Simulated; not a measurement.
# AlPO4 (P3_121): the host for defect calculations, part 2 of 3

Aim: the runs on the perfect crystal AlPO4 (P3_121) that a defect calculation needs first.

Plane-wave PAW DFT, LDA; relaxation of the host's cell and atoms (the session's first sound run).

So far: The starting structure; Host cell relaxation; Primitive cell on a dense mesh.

## 4. Self-consistent run

This step: plane-wave PAW DFT, LDA; single point of the defect-free supercell, a test of its k-points.

System of this step: AlPO4 (P3_121). The cell holds 72 atoms: 12 Al, 12 P and 48 O. Cell: a = 9.771 Å, b = 9.771 Å, c = 10.848 Å, α = 90.0°, β = 90.0°, γ = 120.0°.

Input file pristine.sampling/input.yaml:

```yaml
crystal:
  lattice:
    - [9.7710132992, 5.71e-08, 0.0]
    - [-4.885506699, 8.4619457092, 0.0]
    - [0.0, 0.0, 10.8476366145]
  atoms:
    - { symbol: Al, position: [0.2307286312, 0.0, 0.3333333333] }
    - { symbol: Al, position: [0.0, 0.2307286312, 0.6666666667] }
    - { symbol: Al, position: [0.2692713688, 0.2692713688, 0.0] }
    - { symbol: P, position: [0.230281473, 0.0, 0.8333333333] }
    - { symbol: P, position: [0.0, 0.230281473, 0.1666666667] }
    - { symbol: P, position: [0.269718527, 0.269718527, 0.5] }
    - { symbol: O, position: [0.1331602813, 0.2054778404, 0.1197085146] }
    - { symbol: O, position: [0.2945221596, 0.4276824408, 0.4530418479] }
    - { symbol: O, position: [0.0723175592, 0.3668397188, 0.7863751813] }
    - { symbol: O, position: [0.4276824408, 0.2945221596, 0.5469581521] }
    - { symbol: O, position: [0.3668397188, 0.0723175592, 0.2136248187] }
    - { symbol: O, position: [0.2054778404, 0.1331602813, 0.8802914854] }
    - { symbol: O, position: [0.207496055, 0.15052656, 0.3942738334] }
    - { symbol: O, position: [0.34947344, 0.056969495, 0.7276071667] }
    - { symbol: O, position: [0.443030505, 0.292503945, 0.0609405] }
    - { symbol: O, position: [0.056969495, 0.34947344, 0.2723928333] }
    - { symbol: O, position: [0.292503945, 0.443030505, 0.9390595] }
    - { symbol: O, position: [0.15052656, 0.207496055, 0.6057261666] }
    - { symbol: Al, position: [0.2307286312, 0.5, 0.3333333333] }
    - { symbol: Al, position: [0.0, 0.7307286312, 0.6666666667] }
    - { symbol: Al, position: [0.2692713688, 0.7692713688, 0.0] }
    - { symbol: P, position: [0.230281473, 0.5, 0.8333333333] }
    - { symbol: P, position: [0.0, 0.730281473, 0.1666666667] }
    - { symbol: P, position: [0.269718527, 0.769718527, 0.5] }
    - { symbol: O, position: [0.1331602813, 0.7054778404, 0.1197085146] }
    - { symbol: O, position: [0.2945221596, 0.9276824408, 0.4530418479] }
    - { symbol: O, position: [0.0723175592, 0.8668397188, 0.7863751813] }
    - { symbol: O, position: [0.4276824408, 0.7945221596, 0.5469581521] }
    - { symbol: O, position: [0.3668397188, 0.5723175592, 0.2136248187] }
    - { symbol: O, position: [0.2054778404, 0.6331602812, 0.8802914854] }
    - { symbol: O, position: [0.207496055, 0.65052656, 0.3942738334] }
    - { symbol: O, position: [0.34947344, 0.556969495, 0.7276071667] }
    - { symbol: O, position: [0.443030505, 0.792503945, 0.0609405] }
    - { symbol: O, position: [0.056969495, 0.84947344, 0.2723928333] }
    - { symbol: O, position: [0.292503945, 0.943030505, 0.9390595] }
    - { symbol: O, position: [0.15052656, 0.707496055, 0.6057261666] }
    - { symbol: Al, position: [0.7307286312, 0.0, 0.3333333333] }
    - { symbol: Al, position: [0.5, 0.2307286312, 0.6666666667] }
    - { symbol: Al, position: [0.7692713688, 0.2692713688, 0.0] }
    - { symbol: P, position: [0.730281473, 0.0, 0.8333333333] }
    - { symbol: P, position: [0.5, 0.230281473, 0.1666666667] }
    - { symbol: P, position: [0.769718527, 0.269718527, 0.5] }
    - { symbol: O, position: [0.6331602812, 0.2054778404, 0.1197085146] }
    - { symbol: O, position: [0.7945221596, 0.4276824408, 0.4530418479] }
    - { symbol: O, position: [0.5723175592, 0.3668397188, 0.7863751813] }
    - { symbol: O, position: [0.9276824408, 0.2945221596, 0.5469581521] }
    - { symbol: O, position: [0.8668397188, 0.0723175592, 0.2136248187] }
    - { symbol: O, position: [0.7054778404, 0.1331602813, 0.8802914854] }
    - { symbol: O, position: [0.707496055, 0.15052656, 0.3942738334] }
    - { symbol: O, position: [0.84947344, 0.056969495, 0.7276071667] }
    - { symbol: O, position: [0.943030505, 0.292503945, 0.0609405] }
    - { symbol: O, position: [0.556969495, 0.34947344, 0.2723928333] }
    - { symbol: O, position: [0.792503945, 0.443030505, 0.9390595] }
    - { symbol: O, position: [0.65052656, 0.207496055, 0.6057261666] }
    - { symbol: Al, position: [0.7307286312, 0.5, 0.3333333333] }
    - { symbol: Al, position: [0.5, 0.7307286312, 0.6666666667] }
    - { symbol: Al, position: [0.7692713688, 0.7692713688, 0.0] }
    - { symbol: P, position: [0.730281473, 0.5, 0.8333333333] }
    - { symbol: P, position: [0.5, 0.730281473, 0.1666666667] }
    - { symbol: P, position: [0.769718527, 0.769718527, 0.5] }
    - { symbol: O, position: [0.6331602812, 0.7054778404, 0.1197085146] }
    - { symbol: O, position: [0.7945221596, 0.9276824408, 0.4530418479] }
    - { symbol: O, position: [0.5723175592, 0.8668397188, 0.7863751813] }
    - { symbol: O, position: [0.9276824408, 0.7945221596, 0.5469581521] }
    - { symbol: O, position: [0.8668397188, 0.5723175592, 0.2136248187] }
    - { symbol: O, position: [0.7054778404, 0.6331602812, 0.8802914854] }
    - { symbol: O, position: [0.707496055, 0.65052656, 0.3942738334] }
    - { symbol: O, position: [0.84947344, 0.556969495, 0.7276071667] }
    - { symbol: O, position: [0.943030505, 0.792503945, 0.0609405] }
    - { symbol: O, position: [0.556969495, 0.84947344, 0.2723928333] }
    - { symbol: O, position: [0.792503945, 0.943030505, 0.9390595] }
    - { symbol: O, position: [0.65052656, 0.707496055, 0.6057261666] }
basis:
  ecutwfc: 420
  xc_grid: 2
hamiltonian:
  xc: lda
kpoints:
  mp_grid: { grid: [1, 1, 1] }
scf:
  occupations: { method: fermi_dirac, width: 0.01 }
  max_iter: 80
```

Command:

```console
dft run input.yaml --threads 4 --pin off --max-ram 7536MiB --backend cpu --events-out ev --progress --plain --runs-dir out
```

Numbers of over 12 decimals in the logs are rounded to 6 here.

The program printed:

```text
[...]
Crystal: 72 atoms, lattice volume = 896.902 Å³
Basis set: ecut = 420 eV, 17605 PW (Γ), exchange–correlation on 144×144×150 points (8 copies of the dense FFT grid, shifted against one another)
Bands: 264, of which v1, the nominal top of the filled ones, is band 192 counted from 1 (191 counted from 0)
Symmetry: 24 space group operations
[...]
k-points: 1
[...]
SCF iter   1: F=—  HF=-41591.911405 eV  |F-HF|=—  |Δ(HF+E_count)|=         —  Δρ=1.32e-2  dr2=1.42e0  ethr=1.77e-3  ⟨swp⟩=7.0  Hψ=1385  notcnv=0  defer=37
[...]
SCF iter   7: F=-41591.475851 eV  HF=-41591.475851 eV  |F-HF|=5.29e-8  |Δ(HF+E_count)|=   4.21e-6  Δρ=7.82e-6  dr2=5.17e-7  ethr=2.34e-10  ⟨swp⟩=2.0  Hψ=737  notcnv=0
SCF 1 converged in 7 iterations: F = -41591.475851 eV  dr2 = 5.17e-7
[...]
SCF converged after 7 iterations
Free energy (F): -41591.475851 eV
[...]
Internal energy: -41591.475851 eV  (E = F + TS)
E sigma→0 (E₀):  -41591.475851 eV
Fermi energy:    5.121092 eV
[...]
```

Run time: 7.9 s. Hardware: 4 threads of Arm Neoverse N1, shared host; peak memory 0.92 GiB; 29 s of CPU time.

This step gave:

```yaml
energy_over_dense_mesh: 8.96e-4 eV/atom
```

## 5. Defect free supercell relaxed from its symmetric sites

This cell, the one that will hold the defects, is built from the relaxed host. Its coarser k-points can move the atoms a little, so it is relaxed from the symmetric sites, as the reference for the test of stability.

This step: plane-wave PAW DFT, LDA; relaxation of the defect-free supercell from its symmetric sites.

pristine.symmetric/input.yaml, as its differences from pristine.sampling/input.yaml of step 4:

```diff
@@ -88 +88,12 @@
   max_iter: 80
+output:
+  forces: true
+relax:
+  f_tol: 0.01
+  max_steps: 60
+  escape_saddle: false
+checkpoint:
+  write: "../pristine.symmetric.run"
+  compress: false
+  write_wavefunctions: false
+  write_every: 100000
```

The program printed:

```text
[...]
Crystal: 72 atoms, lattice volume = 896.902 Å³
Basis set: ecut = 420 eV, 17605 PW (Γ), exchange–correlation on 144×144×150 points (8 copies of the dense FFT grid, shifted against one another)
Bands: 264, of which v1, the nominal top of the filled ones, is band 192 counted from 1 (191 counted from 0)
Symmetry: 24 space group operations
[...]
k-points: 1
[...]
SCF iter   1: F=—  HF=-41591.911405 eV  |F-HF|=—  |Δ(HF+E_count)|=         —  Δρ=1.32e-2  dr2=1.42e0  ethr=1.77e-3  ⟨swp⟩=7.0  Hψ=1385  notcnv=0  defer=37
[...]
SCF iter   7: F=-41591.475851 eV  HF=-41591.475851 eV  |F-HF|=5.19e-8  |Δ(HF+E_count)|=   4.20e-6  Δρ=7.85e-6  dr2=5.18e-7  ethr=6.51e-10  ⟨swp⟩=3.0  Hψ=972  notcnv=0
SCF 1 converged in 7 iterations: F = -41591.475851 eV  dr2 = 5.18e-7
[...]
relax step   1: F+E_penalty+E_count = -41591.47585072 eV  Δ(F+E_penalty+E_count) = +0.000e0 eV  max|allowed force component| = 1.409e-2 eV/Å  Δτ_max = 0.0000 Å  (7 SCF iters, dr2 threshold 2.50e-6 eV, accepted)
[...]
relax step   2: F+E_penalty+E_count = -41591.47598477 eV  Δ(F+E_penalty+E_count) = -1.340e-4 eV  max|allowed force component| = 1.152e-2 eV/Å  Δτ_max = 0.0004 Å  (4 SCF iters, accepted)
SCF iter   1: F=—  HF=-41591.477267 eV  |F-HF|=—  |Δ(HF+E_count)|=         —  Δρ=3.31e-4  dr2=6.19e-4  ethr=1.70e-6  ⟨swp⟩=3.0  Hψ=516  notcnv=0  defer=66
[...]
SCF iter   6: F=-41591.476342 eV  HF=-41591.476342 eV  |F-HF|=1.05e-8  |Δ(HF+E_count)|=   1.63e-8  Δρ=1.73e-6  dr2=2.39e-8  ethr=2.60e-11  ⟨swp⟩=4.0  Hψ=773  notcnv=0
SCF 3 converged in 6 iterations: F = -41591.476342 eV  dr2 = 2.39e-8
relax step   3: F+E_penalty+E_count = -41591.47634207 eV  Δ(F+E_penalty+E_count) = -3.573e-4 eV  max|allowed force component| = 5.118e-3 eV/Å  Δτ_max = 0.0024 Å  (6 SCF iters, accepted)
SCF converged after 6 iterations
Free energy (F): -41591.476342 eV
[...]
Internal energy: -41591.476342 eV  (E = F + TS)
E sigma→0 (E₀):  -41591.476342 eV
Fermi energy:    5.121852 eV
[...]
--- Forces (eV/Å), atoms counted from 1 ---
  atom   1  Al     0.00365565     0.00000000    -0.00000000
  atom   2  Al    -0.00182782     0.00316588     0.00000000
  atom   3  Al    -0.00182782    -0.00316588     0.00000000
  atom   4  P     -0.00479831    -0.00000000     0.00000000
  atom   5  P      0.00239915    -0.00415546     0.00000000
  atom   6  P      0.00239915     0.00415546    -0.00000000
  atom   7  O      0.00511823     0.00011932    -0.00236382
  atom   8  O     -0.00266245     0.00437286    -0.00236382
  atom   9  O     -0.00245578    -0.00449218    -0.00236382
  atom  10  O      0.00511823    -0.00011932     0.00236382
  atom  11  O     -0.00266245    -0.00437286     0.00236382
  atom  12  O     -0.00245578     0.00449218     0.00236382
  atom  13  O     -0.00030280    -0.00315530    -0.00132137
  atom  14  O      0.00288397     0.00131541    -0.00132137
  atom  15  O     -0.00258116     0.00183988    -0.00132137
  atom  16  O     -0.00030280     0.00315530     0.00132137
  atom  17  O      0.00288397    -0.00131541     0.00132137
  atom  18  O     -0.00258116    -0.00183988     0.00132137
  atom  19  Al     0.00365565     0.00000000    -0.00000000
  atom  20  Al    -0.00182782     0.00316588    -0.00000000
  atom  21  Al    -0.00182782    -0.00316588     0.00000000
  atom  22  P     -0.00479831    -0.00000000    -0.00000000
  atom  23  P      0.00239915    -0.00415546    -0.00000000
  atom  24  P      0.00239915     0.00415546     0.00000000
  atom  25  O      0.00511823     0.00011932    -0.00236382
  atom  26  O     -0.00266245     0.00437286    -0.00236382
  atom  27  O     -0.00245578    -0.00449218    -0.00236382
  atom  28  O      0.00511823    -0.00011932     0.00236382
  atom  29  O     -0.00266245    -0.00437286     0.00236382
  atom  30  O     -0.00245578     0.00449218     0.00236382
  atom  31  O     -0.00030280    -0.00315530    -0.00132137
  atom  32  O      0.00288397     0.00131541    -0.00132137
  atom  33  O     -0.00258116     0.00183988    -0.00132137
  atom  34  O     -0.00030280     0.00315530     0.00132137
  atom  35  O      0.00288397    -0.00131541     0.00132137
  atom  36  O     -0.00258116    -0.00183988     0.00132137
  atom  37  Al     0.00365565     0.00000000     0.00000000
  atom  38  Al    -0.00182782     0.00316588    -0.00000000
  atom  39  Al    -0.00182782    -0.00316588     0.00000000
  atom  40  P     -0.00479831    -0.00000000     0.00000000
[...]
atom  61  O      0.00511823     0.00011932    -0.00236382
  atom  62  O     -0.00266245     0.00437286    -0.00236382
  atom  63  O     -0.00245578    -0.00449218    -0.00236382
  atom  64  O      0.00511823    -0.00011932     0.00236382
  atom  65  O     -0.00266245    -0.00437286     0.00236382
  atom  66  O     -0.00245578     0.00449218     0.00236382
  atom  67  O     -0.00030280    -0.00315530    -0.00132137
  atom  68  O      0.00288397     0.00131541    -0.00132137
  atom  69  O     -0.00258116     0.00183988    -0.00132137
  atom  70  O     -0.00030280     0.00315530     0.00132137
  atom  71  O      0.00288397    -0.00131541     0.00132137
  atom  72  O     -0.00258116    -0.00183988     0.00132137
  max |Σ_I F_I| component: 1.15e-17 eV/Å
--- Relaxed structure (3 steps of the walk, 3 accepted, 0 SCFs on fresh bases) ---
  F+E_penalty+E_count = -41591.47634207 eV   max|allowed force component| = 5.118e-3 eV/Å
  atoms:
    - { symbol: Al, position: [0.230765, 9.466426570033953e-19, 0.333333] }
    - { symbol: Al, position: [2.7755575615628914e-17, 0.230765, 0.666667] }
    - { symbol: Al, position: [0.269235, 0.269235, 0] }
    - { symbol: P, position: [0.230405, 9.511929775530496e-19, 0.833333] }
    - { symbol: P, position: [-2.7755575615628914e-17, 0.230405, 0.166667] }
    - { symbol: P, position: [0.269595, 0.269595, 0.500000] }
    - { symbol: O, position: [0.132962, 0.205458, 0.119516] }
    - { symbol: O, position: [0.294542, 0.427504, 0.452849] }
    - { symbol: O, position: [0.072496, 0.367038, 0.786182] }
    - { symbol: O, position: [0.427504, 0.294542, 0.547151] }
    - { symbol: O, position: [0.367038, 0.072496, 0.213818] }
    - { symbol: O, position: [0.205458, 0.132962, 0.880484] }
    - { symbol: O, position: [0.207358, 0.150334, 0.394344] }
    - { symbol: O, position: [0.349666, 0.057024, 0.727678] }
    - { symbol: O, position: [0.442976, 0.292642, 0.061011] }
    - { symbol: O, position: [0.057024, 0.349666, 0.272322] }
    - { symbol: O, position: [0.292642, 0.442976, 0.938989] }
    - { symbol: O, position: [0.150334, 0.207358, 0.605656] }
    - { symbol: Al, position: [0.230765, 0.5, 0.333333] }
    - { symbol: Al, position: [0.0, 0.730765, 0.666667] }
    - { symbol: Al, position: [0.269235, 0.769235, 0] }
    - { symbol: P, position: [0.230405, 0.500000, 0.833333] }
    - { symbol: P, position: [0.0, 0.730405, 0.166667] }
    - { symbol: P, position: [0.269595, 0.769595, 0.500000] }
    - { symbol: O, position: [0.132962, 0.705458, 0.119516] }
    - { symbol: O, position: [0.294542, 0.927504, 0.452849] }
    - { symbol: O, position: [0.072496, 0.867038, 0.786182] }
    - { symbol: O, position: [0.427504, 0.794542, 0.547151] }
    - { symbol: O, position: [0.367038, 0.572496, 0.213818] }
    - { symbol: O, position: [0.205458, 0.632962, 0.880484] }
    - { symbol: O, position: [0.207358, 0.650334, 0.394344] }
    - { symbol: O, position: [0.349666, 0.557024, 0.727678] }
    - { symbol: O, position: [0.442976, 0.792642, 0.061011] }
    - { symbol: O, position: [0.057024, 0.849666, 0.272322] }
    - { symbol: O, position: [0.292642, 0.942976, 0.938989] }
    - { symbol: O, position: [0.150334, 0.707358, 0.605656] }
    - { symbol: Al, position: [0.730765, 9.466428637985485e-19, 0.333333] }
    - { symbol: Al, position: [0.5, 0.230765, 0.666667] }
    - { symbol: Al, position: [0.769235, 0.269235, 0] }
    - { symbol: P, position: [0.730405, 9.511923571675901e-19, 0.833333] }
    - { symbol: P, position: [0.5, 0.230405, 0.166667] }
    - { symbol: P, position: [0.769595, 0.269595, 0.500000] }
    - { symbol: O, position: [0.632962, 0.205458, 0.119516] }
    - { symbol: O, position: [0.794542, 0.427504, 0.452849] }
    - { symbol: O, position: [0.572496, 0.367038, 0.786182] }
    - { symbol: O, position: [0.927504, 0.294542, 0.547151] }
    - { symbol: O, position: [0.867038, 0.072496, 0.213818] }
    - { symbol: O, position: [0.705458, 0.132962, 0.880484] }
    - { symbol: O, position: [0.707358, 0.150334, 0.394344] }
    - { symbol: O, position: [0.849666, 0.057024, 0.727678] }
    - { symbol: O, position: [0.942976, 0.292642, 0.061011] }
    - { symbol: O, position: [0.557024, 0.349666, 0.272322] }
    - { symbol: O, position: [0.792642, 0.442976, 0.938989] }
    - { symbol: O, position: [0.650334, 0.207358, 0.605656] }
    - { symbol: Al, position: [0.730765, 0.5, 0.333333] }
    - { symbol: Al, position: [0.5, 0.730765, 0.666667] }
    - { symbol: Al, position: [0.769235, 0.769235, 0] }
    - { symbol: P, position: [0.730405, 0.500000, 0.833333] }
    - { symbol: P, position: [0.500000, 0.730405, 0.166667] }
    - { symbol: P, position: [0.769595, 0.769595, 0.500000] }
    - { symbol: O, position: [0.632962, 0.705458, 0.119516] }
    - { symbol: O, position: [0.794542, 0.927504, 0.452849] }
    - { symbol: O, position: [0.572496, 0.867038, 0.786182] }
    - { symbol: O, position: [0.927504, 0.794542, 0.547151] }
    - { symbol: O, position: [0.867038, 0.572496, 0.213818] }
    - { symbol: O, position: [0.705458, 0.632962, 0.880484] }
    - { symbol: O, position: [0.707358, 0.650334, 0.394344] }
    - { symbol: O, position: [0.849666, 0.557024, 0.727678] }
    - { symbol: O, position: [0.942976, 0.792642, 0.061011] }
    - { symbol: O, position: [0.557024, 0.849666, 0.272322] }
    - { symbol: O, position: [0.792642, 0.942976, 0.938989] }
    - { symbol: O, position: [0.650334, 0.707358, 0.605656] }
```

The job ended after 21 s (4 threads; peak memory 0.94 GiB).

No atom moved by 0.005 Å in the relaxation.

[end of part 2 of 3]

[Logs are printed without paths, hosts, clocks, repeated set-up lines and the standing remarks that a program may print on its own settings, such as how far it seeks lower states.]

[Hosts, paths, dates, database ids (printed as entryN), source tags and the programs' standing remarks are cut or masked in the printed files.]

[Runs of the host that timed out are not shown.]

[For some hosts the program warned that the k-mesh of the response run may be too coarse for force constants and the static dielectric constant; such warnings are not always shown.]
